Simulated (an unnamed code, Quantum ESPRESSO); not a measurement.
# KMgH3 (Pm-3m): potentials for phonons, part 2 of 4

Wanted: the same phonon run on KMgH3 (Pm-3m) at several levels.

Quantum ESPRESSO 7.5; DFT LDA, scalar-relativistic, plane waves, GBRV ultrasoft pseudopotentials.

So far. Step 2 (A first look): A gap of 2.1 eV opens on this mesh, so the crystal is taken as an insulator; the start stands at -3.1 GPa. Step 4 (Self-consistent run for the response): The cell stands at -0.12 GPa, close enough for phonons.

## (5) Zone-centre response

At q = 0 one unit cell holds all displacements; symmetry groups them into irreducible representations that are solved one by one. The response to a field gives ε∞ and the Born charges, which polar modes need.

Input file ph.in:

```
phonons
&INPUTPH
  prefix = 'x'
  outdir = './tmp'
  fildyn = 'g.dyn'
  tr2_ph = 1.0d-18
  epsil  = .true.
/
0.000000000 0.000000000 0.000000000
```

The run is started by

```console
$ OMP_NUM_THREADS=1 mpirun -n 4 ph.x -nk 4 -in ph.in > ph.out
```

Log:

```text
[banners, grids, parts of the stress and lines that vanish by symmetry left out]
[banner, memory and clock lines left out]
Program PHONON v.7.5

     ./tmp/x.save/

     IMPORTANT: XC functional enforced from input :
     Exchange-correlation= PZ
                           (   1   1   0   0   0   0   0)
     Any further DFT definition will be discarded
     Please, verify this is what you really want

     G-vector sticks info

     Reading collected, re-writing distributed wavefunctions in ./tmp/

     Number and degeneracy of irreps per q-point
       N         xq(1)         xq(2)         xq(3)   N irreps
       1   0.000000000   0.000000000   0.000000000       5
        3   3   3   3   3

     Calculation of q =    0.0000000   0.0000000   0.0000000

     phonons

     bravais-lattice index     =            1
     lattice parameter (alat)  =       7.3884  a.u.
     unit-cell volume          =     403.3146 (a.u.)^3
     number of atoms/cell      =            5
     number of atomic types    =            3
     kinetic-energy cut-off    =      45.0000  Ry
     charge density cut-off    =     270.0000  Ry
     convergence threshold     =      1.0E-18
     beta                      =       0.7000
     number of iterations used =            4
     Exchange-correlation= PZ
                           (   1   1   0   0   0   0   0)

     celldm(1)=    7.38836  celldm(2)=    0.00000  celldm(3)=    0.00000
     celldm(4)=    0.00000  celldm(5)=    0.00000  celldm(6)=    0.00000

     crystal axes: (cart. coord. in units of alat)
               a(1) = (  1.0000  0.0000  0.0000 )
               a(2) = (  0.0000  1.0000  0.0000 )
               a(3) = (  0.0000  0.0000  1.0000 )

     reciprocal axes: (cart. coord. in units 2 pi/alat)
               b(1) = (  1.0000  0.0000  0.0000 )
               b(2) = (  0.0000  1.0000  0.0000 )
               b(3) = (  0.0000  0.0000  1.0000 )

     Atoms inside the unit cell:

     Cartesian axes

     site n.  atom      mass           positions (alat units)
        1  K      39.0983   tau(    1) = (    0.00000    0.00000    0.00000  )
        2  Mg     24.3050   tau(    2) = (    0.50000    0.50000    0.50000  )
        3  H       1.0080   tau(    3) = (    0.00000    0.50000    0.50000  )
        4  H       1.0080   tau(    4) = (    0.50000    0.00000    0.50000  )
        5  H       1.0080   tau(    5) = (    0.50000    0.50000    0.00000  )

     Computing dynamical matrix for
                    q = (   0.0000000   0.0000000   0.0000000 )

     49 Sym.Ops. (with q -> -q+G )

     G cutoff =  373.3361  (  30215 G-vectors)     FFT grid: ( 40, 40, 40)
     G cutoff =  248.8907  (  16375 G-vectors)  smooth grid: ( 32, 32, 32)
     number of k points=    20
                       cart. coord. in units 2pi/alat
        k(    1) = (   0.0000000   0.0000000   0.0000000), wk =   0.0092593
        k(    2) = (   0.0000000   0.0000000   0.1666667), wk =   0.0555556
        k(    3) = (   0.0000000   0.0000000   0.3333333), wk =   0.0555556
        [... further k-points left out ...]

     PseudoPot. # 1 for K  read from file:
     ./pseudo/K.upf
     Pseudo is Ultrasoft + core correction, Zval =  9.0
     Using radial grid of  841 points,  6 beta functions with:
                l(1) =   0
                l(2) =   0
                l(3) =   1
                l(4) =   1
                l(5) =   2
                l(6) =   2
     Q(r) pseudized with  6 coefficients,  rinner =    1.500   1.500   1.500
                                                       1.500   1.500

     PseudoPot. # 2 for Mg read from file:
     ./pseudo/Mg.upf
     Pseudo is Ultrasoft, Zval = 10.0
     Using radial grid of  821 points,  7 beta functions with:
                l(1) =   0
                l(2) =   0
                l(3) =   0
                l(4) =   1
                l(5) =   1
                l(6) =   2
                l(7) =   2
     Q(r) pseudized with  8 coefficients,  rinner =    1.200   1.200   1.200
                                                       1.200   1.200

     PseudoPot. # 3 for H  read from file:
     ./pseudo/H.upf
     Pseudo is Ultrasoft, Zval =  1.0
     Using radial grid of  615 points,  2 beta functions with:
                l(1) =   0
                l(2) =   0
     Q(r) pseudized with  8 coefficients,  rinner =    0.700

     Mode symmetry, O_h (m-3m)  point group:

     Electric field:
     Dielectric constant
     Born effective charges as d Force / d E

     Atomic displacements:
     There are    5 irreducible representations

     Representation     1      3 modes -  To be done

     Representation     2      3 modes -  To be done

     Representation     3      3 modes -  To be done

     Representation     4      3 modes -  To be done

     Representation     5      3 modes -  To be done

     Alpha used in Ewald sum =   2.6000

     Electric Fields Calculation

      thresh= 1.000E-02 alpha_mix =  0.700 |ddv_scf|^2 =  1.992E-08

      thresh= 1.411E-05 alpha_mix =  0.700 |ddv_scf|^2 =  3.655E-09

      thresh= 6.045E-06 alpha_mix =  0.700 |ddv_scf|^2 =  1.273E-10

      thresh= 1.128E-06 alpha_mix =  0.700 |ddv_scf|^2 =  3.069E-12

      thresh= 1.752E-07 alpha_mix =  0.700 |ddv_scf|^2 =  1.091E-13

      thresh= 3.303E-08 alpha_mix =  0.700 |ddv_scf|^2 =  1.014E-15

      thresh= 3.184E-09 alpha_mix =  0.700 |ddv_scf|^2 =  5.561E-17

      thresh= 7.457E-10 alpha_mix =  0.700 |ddv_scf|^2 =  3.157E-19

     End of electric fields calculation

          Dielectric constant in cartesian axis

          (       3.808243063       0.000000000       0.000000000 )
          (       0.000000000       3.808243063       0.000000000 )
          (       0.000000000       0.000000000       3.808243063 )

          Effective charges (d Force / dE) in cartesian axis without acoustic sum rule applied (asr)

           atom    1  K     Mean Z*:        0.94081
      Ex  (        0.94081        0.00000        0.00000 )
      Ey  (        0.00000        0.94081        0.00000 )
      Ez  (        0.00000        0.00000        0.94081 )
           atom    2  Mg    Mean Z*:        1.83435
      Ex  (        1.83435        0.00000        0.00000 )
      Ey  (        0.00000        1.83435        0.00000 )
      Ez  (        0.00000        0.00000        1.83435 )
           atom    3  H     Mean Z*:       -0.92721
      Ex  (       -1.17913        0.00000        0.00000 )
      Ey  (        0.00000       -0.80125        0.00000 )
      Ez  (        0.00000        0.00000       -0.80125 )
           atom    4  H     Mean Z*:       -0.92721
      Ex  (       -0.80125        0.00000        0.00000 )
      Ey  (        0.00000       -1.17913        0.00000 )
      Ez  (        0.00000        0.00000       -0.80125 )
           atom    5  H     Mean Z*:       -0.92721
      Ex  (       -0.80125        0.00000        0.00000 )
      Ey  (        0.00000       -0.80125        0.00000 )
      Ez  (        0.00000        0.00000       -1.17913 )

          Effective charges Sum: Mean:       -0.00647
             -0.00647        0.00000        0.00000
              0.00000       -0.00647        0.00000
              0.00000        0.00000       -0.00647

          Effective charges (d Force / dE) in cartesian axis with asr applied:
           atom    1  K     Mean Z*:        0.94210
      E*x (        0.94210        0.00000        0.00000 )
      E*y (        0.00000        0.94210        0.00000 )
      E*z (        0.00000        0.00000        0.94210 )
           atom    2  Mg    Mean Z*:        1.83565
      E*x (        1.83565        0.00000        0.00000 )
      E*y (        0.00000        1.83565        0.00000 )
      E*z (        0.00000        0.00000        1.83565 )
           atom    3  H     Mean Z*:       -0.92592
      E*x (       -1.17783        0.00000        0.00000 )
      E*y (        0.00000       -0.79996        0.00000 )
      E*z (        0.00000        0.00000       -0.79996 )
           atom    4  H     Mean Z*:       -0.92592
      E*x (       -0.79996        0.00000        0.00000 )
      E*y (        0.00000       -1.17783        0.00000 )
      E*z (        0.00000        0.00000       -0.79996 )
           atom    5  H     Mean Z*:       -0.92592
      E*x (       -0.79996        0.00000        0.00000 )
      E*y (        0.00000       -0.79996        0.00000 )
      E*z (        0.00000        0.00000       -1.17783 )

     Representation #   1 modes #   1   2   3

     Self-consistent Calculation

      thresh= 1.000E-02 alpha_mix =  0.700 |ddv_scf|^2 =  1.099E-08

      thresh= 1.049E-05 alpha_mix =  0.700 |ddv_scf|^2 =  9.149E-10

      thresh= 3.025E-06 alpha_mix =  0.700 |ddv_scf|^2 =  1.819E-11

      thresh= 4.266E-07 alpha_mix =  0.700 |ddv_scf|^2 =  3.339E-13

      thresh= 5.778E-08 alpha_mix =  0.700 |ddv_scf|^2 =  7.341E-15

      thresh= 8.568E-09 alpha_mix =  0.700 |ddv_scf|^2 =  2.498E-17

[...]
End of self-consistent calculation

     Convergence has been achieved

     Representation #   2 modes #   4   5   6

     Self-consistent Calculation

[...]
End of self-consistent calculation

     Convergence has been achieved

     Representation #   3 modes #   7   8   9

     Self-consistent Calculation

[...]
End of self-consistent calculation

     Convergence has been achieved

     Representation #   4 modes #  10  11  12

     Self-consistent Calculation

[...]
thresh= 2.836E-10 alpha_mix =  0.700 |ddv_scf|^2 =  4.807E-19

     End of self-consistent calculation

     Convergence has been achieved

     Representation #   5 modes #  13  14  15

     Self-consistent Calculation

      thresh= 1.000E-02 alpha_mix =  0.700 |ddv_scf|^2 =  2.065E-09

      thresh= 4.544E-06 alpha_mix =  0.700 |ddv_scf|^2 =  4.966E-11

      thresh= 7.047E-07 alpha_mix =  0.700 |ddv_scf|^2 =  8.603E-14

      thresh= 2.933E-08 alpha_mix =  0.700 |ddv_scf|^2 =  1.972E-16

      thresh= 1.404E-09 alpha_mix =  0.700 |ddv_scf|^2 =  5.143E-18

      thresh= 2.268E-10 alpha_mix =  0.700 |ddv_scf|^2 =  2.237E-20

     End of self-consistent calculation

     Convergence has been achieved

     Number of q in the star =    1
     List of q in the star:
          1   0.000000000   0.000000000   0.000000000

          Dielectric constant in cartesian axis

          (       3.808243063       0.000000000       0.000000000 )
          (       0.000000000       3.808243063       0.000000000 )
          (       0.000000000       0.000000000       3.808243063 )

          Effective charges (d Force / dE) in cartesian axis without acoustic sum rule applied (asr)

           atom    1  K     Mean Z*:        0.94081
      Ex  (        0.94081        0.00000        0.00000 )
      Ey  (        0.00000        0.94081        0.00000 )
      Ez  (        0.00000        0.00000        0.94081 )
           atom    2  Mg    Mean Z*:        1.83435
      Ex  (        1.83435        0.00000        0.00000 )
      Ey  (        0.00000        1.83435        0.00000 )
      Ez  (        0.00000        0.00000        1.83435 )
           atom    3  H     Mean Z*:       -0.92721
      Ex  (       -1.17913        0.00000        0.00000 )
      Ey  (        0.00000       -0.80125        0.00000 )
      Ez  (        0.00000        0.00000       -0.80125 )
           atom    4  H     Mean Z*:       -0.92721
      Ex  (       -0.80125        0.00000        0.00000 )
      Ey  (        0.00000       -1.17913        0.00000 )
      Ez  (        0.00000        0.00000       -0.80125 )
           atom    5  H     Mean Z*:       -0.92721
      Ex  (       -0.80125        0.00000        0.00000 )
      Ey  (        0.00000       -0.80125        0.00000 )
      Ez  (        0.00000        0.00000       -1.17913 )

          Effective charges Sum: Mean:       -0.00647
             -0.00647        0.00000        0.00000
              0.00000       -0.00647        0.00000
              0.00000        0.00000       -0.00647

          Effective charges (d Force / dE) in cartesian axis with asr applied:
           atom    1  K     Mean Z*:        0.94210
      E*x (        0.94210        0.00000        0.00000 )
      E*y (        0.00000        0.94210        0.00000 )
      E*z (        0.00000        0.00000        0.94210 )
           atom    2  Mg    Mean Z*:        1.83565
      E*x (        1.83565        0.00000        0.00000 )
      E*y (        0.00000        1.83565        0.00000 )
      E*z (        0.00000        0.00000        1.83565 )
           atom    3  H     Mean Z*:       -0.92592
      E*x (       -1.17783        0.00000        0.00000 )
      E*y (        0.00000       -0.79996        0.00000 )
      E*z (        0.00000        0.00000       -0.79996 )
           atom    4  H     Mean Z*:       -0.92592
      E*x (       -0.79996        0.00000        0.00000 )
      E*y (        0.00000       -1.17783        0.00000 )
      E*z (        0.00000        0.00000       -0.79996 )
           atom    5  H     Mean Z*:       -0.92592
      E*x (       -0.79996        0.00000        0.00000 )
      E*y (        0.00000       -0.79996        0.00000 )
      E*z (        0.00000        0.00000       -1.17783 )

     Diagonalizing the dynamical matrix

     q = (    0.000000000   0.000000000   0.000000000 )

 **************************************************************************
     freq (    1) =      -0.387257 [THz] =     -12.917501 [cm-1]
     freq (    2) =      -0.387257 [THz] =     -12.917501 [cm-1]
     freq (    3) =      -0.387257 [THz] =     -12.917501 [cm-1]
     freq (    4) =       5.899898 [THz] =     196.799408 [cm-1]
     freq (    5) =       5.899898 [THz] =     196.799408 [cm-1]
     freq (    6) =       5.899898 [THz] =     196.799408 [cm-1]
     freq (    7) =      17.927426 [THz] =     597.994565 [cm-1]
     freq (    8) =      17.927426 [THz] =     597.994565 [cm-1]
     freq (    9) =      17.927426 [THz] =     597.994565 [cm-1]
     freq (   10) =      19.172568 [THz] =     639.528018 [cm-1]
     freq (   11) =      19.172568 [THz] =     639.528018 [cm-1]
     freq (   12) =      19.172568 [THz] =     639.528018 [cm-1]
     freq (   13) =      38.270844 [THz] =    1276.577952 [cm-1]
     freq (   14) =      38.270844 [THz] =    1276.577952 [cm-1]
     freq (   15) =      38.270844 [THz] =    1276.577952 [cm-1]
 **************************************************************************

     Mode symmetry, O_h (m-3m)  point group:

     freq (   1-   3) =        -12.9  [cm-1]   --> T_1u G_15  G_4- I
     freq (   4-   6) =        196.8  [cm-1]   --> T_1u G_15  G_4- I
     freq (   7-   9) =        598.0  [cm-1]   --> T_1u G_15  G_4- I
     freq (  10-  12) =        639.5  [cm-1]   --> T_2u G_25  G_5-
     freq (  13-  15) =       1276.6  [cm-1]   --> T_1u G_15  G_4- I
```

This step gave:

* miss of the charge sum rule: 0.006470 e
* largest acoustic frequency at the zone centre before the sum rule: -12.92 cm⁻¹
* highest optical zone-centre mode (no LO-TO term): 1277 cm⁻¹
* lowest optical zone-centre mode: 196.8 cm⁻¹
* mean high-frequency dielectric constant: 3.808
* largest Born charge in size (third of the trace): 1.834 e

Optical modes; normalised displacements of the dynamical-matrix file. The modes at Γ (shares of kinetic energy by element, %):

| mode | frequency (cm⁻¹) | symmetry | K % | Mg % | H % |
| --- | --- | --- | --- | --- | --- |
| 1 | 196.8 | T1u | 41 | 57 | 3 |
| 2 | 196.8 | T1u | 41 | 57 | 3 |
| 3 | 196.8 | T1u | 41 | 57 | 3 |
| 4 | 598.0 | T1u | 0 | 5 | 94 |
| 5 | 598.0 | T1u | 0 | 5 | 94 |
| 6 | 598.0 | T1u | 0 | 5 | 94 |
| 7 | 639.5 | T2u | 0 | 0 | 100 |
| 8 | 639.5 | T2u | 0 | 0 | 100 |
| 9 | 639.5 | T2u | 0 | 0 | 100 |
| 10 | 1276.6 | T1u | 0 | 1 | 99 |
| 11 | 1276.6 | T1u | 0 | 1 | 99 |
| 12 | 1276.6 | T1u | 0 | 1 | 99 |

Displacements in mode 1 (196.8 cm⁻¹), the largest set to 1:
```
K1   0.13  0.12  0.67
Mg2 -0.19 -0.17 -1.00
H3  -0.13 -0.09 -0.54
H4  -0.10 -0.12 -0.54
H5  -0.10 -0.09 -0.71
```

Displacements in mode 5 (598.0 cm⁻¹), the largest set to 1:
```
K1   0.00  0.00  0.02
Mg2  0.00  0.00  0.07
H3  -0.01  0.00 -1.00
H4  -0.02  0.00 -1.00
H5  -0.02  0.00 -0.31
```

Born charge (rows field, columns displacement), before the sum rule (e), principal values of the symmetric part by kind of site:

| atom | atoms with these values | low | middle | high | mean |
| --- | --- | --- | --- | --- | --- |
| K1 | 1 | 0.94 | 0.94 | 0.94 | 0.94 |
| Mg2 | 1 | 1.83 | 1.83 | 1.83 | 1.83 |
| H3 | 3 | -1.18 | -0.80 | -0.80 | -0.93 |

In full for K1:

```
0.94 0.00 0.00
0.00 0.94 0.00
0.00 0.00 0.94
```

High-frequency dielectric tensor:

```
3.81 0.00 0.00
0.00 3.81 0.00
0.00 0.00 3.81
```

The acoustic modes at Γ come out as far as 12.9 cm⁻¹ from zero, where they should vanish, a sizeable error of basis and grid; the Born charges miss their sum rule by 0.0065 e, which is good.

## (6) Modes with the sum rule

A rigid shift of the crystal must cost nothing, but grids and finite bases break this; the acoustic sum rule is imposed before the matrix is diagonalised again. With Born charges the intensities follow, and the static dielectric tensor.

Input file dynmat.in:

```
&INPUT
  fildyn = 'g.dyn'
  asr    = 'simple'
  lperm  = .true.
/
```

The run is started by

```console
$ dynmat.x -in dynmat.in > dynmat.out
```

Log:

```text
[banner, memory and clock lines left out]
Program DYNMAT v.7.5

     Reading Dynamical Matrix from file g.dyn
     ...Force constants read
     ...epsilon and Z* read
     A direction for q was not specified:TO-LO splitting will be absent

     Polarizability (A^3 units)
     multiply by 0.516507 for Clausius-Mossotti correction
        13.355868    0.000000    0.000000
         0.000000   13.355868    0.000000
         0.000000    0.000000   13.355868

     IR activities are in (D/A)^2/amu units

# mode   [cm-1]    [THz]      IR
    1     -0.00   -0.0000    0.0000
    2      0.00    0.0000    0.0000
    3      0.00    0.0000    0.0000
    4    197.32    5.9155    0.1297
    5    197.32    5.9155    0.1297
    6    197.32    5.9155    0.1297
    7    598.02   17.9281   45.6012
    8    598.02   17.9281   45.6012
    9    598.02   17.9281   45.6012
   10    639.55   19.1731    0.0000
   11    639.55   19.1731    0.0000
   12    639.55   19.1731    0.0000
   13   1276.49   38.2682   19.0372
   14   1276.49   38.2682   19.0372
   15   1276.49   38.2682   19.0372

Electronic dielectric permittivity tensor (relative, adimensional)
         3.808243    0.000000    0.000000
         0.000000    3.808243    0.000000
         0.000000    0.000000    3.808243

 ... with zone-center polar mode contributions
         8.894480   -0.000000    0.000000
        -0.000000    8.894480   -0.000000
         0.000000   -0.000000    8.894480

[end of the log left out, with the tail of the file of modes that dynmat.x writes under the same name]
```

Read from the output:

```yaml
highest_optical_zone_centre_mode_no_lo_to_term: 1276 cm⁻¹
lowest_optical_zone_centre_mode: 197.3 cm⁻¹
mean_static_dielectric_constant: 8.895
```

Zone-centre frequencies as printed; negative means imaginary. Modes:

| mode | frequency (cm⁻¹) |
| --- | --- |
| 1 | 0 |
| 2 | 0 |
| 3 | 0 |
| 4 | 197.3 |
| 5 | 197.3 |
| 6 | 197.3 |
| 7 | 598 |
| 8 | 598 |
| 9 | 598 |
| 10 | 639.5 |
| 11 | 639.5 |
| 12 | 639.5 |
| 13 | 1276 |
| 14 | 1276 |
| 15 | 1276 |

Degenerate modes summed, no LO-TO term. Lines of the infrared spectrum (strongest = 100):

| position (cm⁻¹) | lines merged | label | IR intensity, relative |
| --- | --- | --- | --- |
| 197 | 3 | T1u | 0.3 |
| 598 | 3 | T1u | 100 |
| 640 | 3 | T2u | 0.0 |
| 1276 | 3 | T1u | 42 |

Static dielectric tensor (ions relaxed, fixed cell):

```
8.89 0.00 0.00
0.00 8.89 0.00
0.00 0.00 8.89
```

The rule also moves an optical mode by 0.5 cm⁻¹.

## (7) The LO-TO splitting (1 0 0)

A longitudinal polar mode sets up a macroscopic field that stiffens it; the term hangs on the direction from which q goes to zero.

Input file dynmat.in:

```
&INPUT
  fildyn = 'g.dyn'
  asr    = 'simple'
  q(1)   = 1.0
  q(2)   = 0.0
  q(3)   = 0.0
/
```

The run is started by

```console
$ dynmat.x -in dynmat.in > dynmat.out
```

Log:

```text
[banner, memory and clock lines left out]
Program DYNMAT v.7.5

     Reading Dynamical Matrix from file g.dyn
     ...Force constants read
     ...epsilon and Z* read

     Polarizability (A^3 units)
     multiply by 0.516507 for Clausius-Mossotti correction
        13.355868    0.000000    0.000000
         0.000000   13.355868    0.000000
         0.000000    0.000000   13.355868

     IR activities are in (D/A)^2/amu units

# mode   [cm-1]    [THz]      IR
    1     -0.00   -0.0000    0.0000
    2      0.00    0.0000    0.0000
    3      0.00    0.0000    0.0000
    4    197.32    5.9155    0.1297
    5    197.32    5.9155    0.1297
    6    198.57    5.9530    0.0215
    7    598.02   17.9281   45.6012
    8    598.02   17.9281   45.6012
    9    639.55   19.1731    0.0000
   10    639.55   19.1731    0.0000
   11    639.55   19.1731    0.0000
   12    845.98   25.3619   30.0652
   13   1276.49   38.2682   19.0372
   14   1276.49   38.2682   19.0372
   15   1370.33   41.0815   34.6814

[end of the log left out, with the tail of the file of modes that dynmat.x writes under the same name]
```

Read from the output:

```yaml
highest_mode_moved_by_the_lo_to_term: 1370 cm⁻¹
```

Zone-centre frequencies as printed; negative means imaginary. Modes:

| mode | frequency (cm⁻¹) |
| --- | --- |
| 1 | 0 |
| 2 | 0 |
| 3 | 0 |
| 4 | 197.3 |
| 5 | 197.3 |
| 6 | 198.6 |
| 7 | 598 |
| 8 | 598 |
| 9 | 639.5 |
| 10 | 639.5 |
| 11 | 639.5 |
| 12 | 846 |
| 13 | 1276 |
| 14 | 1276 |
| 15 | 1370 |

The field moves 3 modes; the highest of them now lies at 1370 cm⁻¹, where the highest that moved away lay at 1276.

(Part 2 of 4 ends here.)

[Host names and launcher messages were left out of these logs when they were recorded.]

[Logs are printed without paths, hosts, clocks, repeated set-up lines and the standing remarks that a program may print on its own settings, such as how far it seeks lower states.]

[Hosts, paths, dates, database ids (printed as entryN), source tags and the programs' standing remarks are cut or masked in the printed files.]
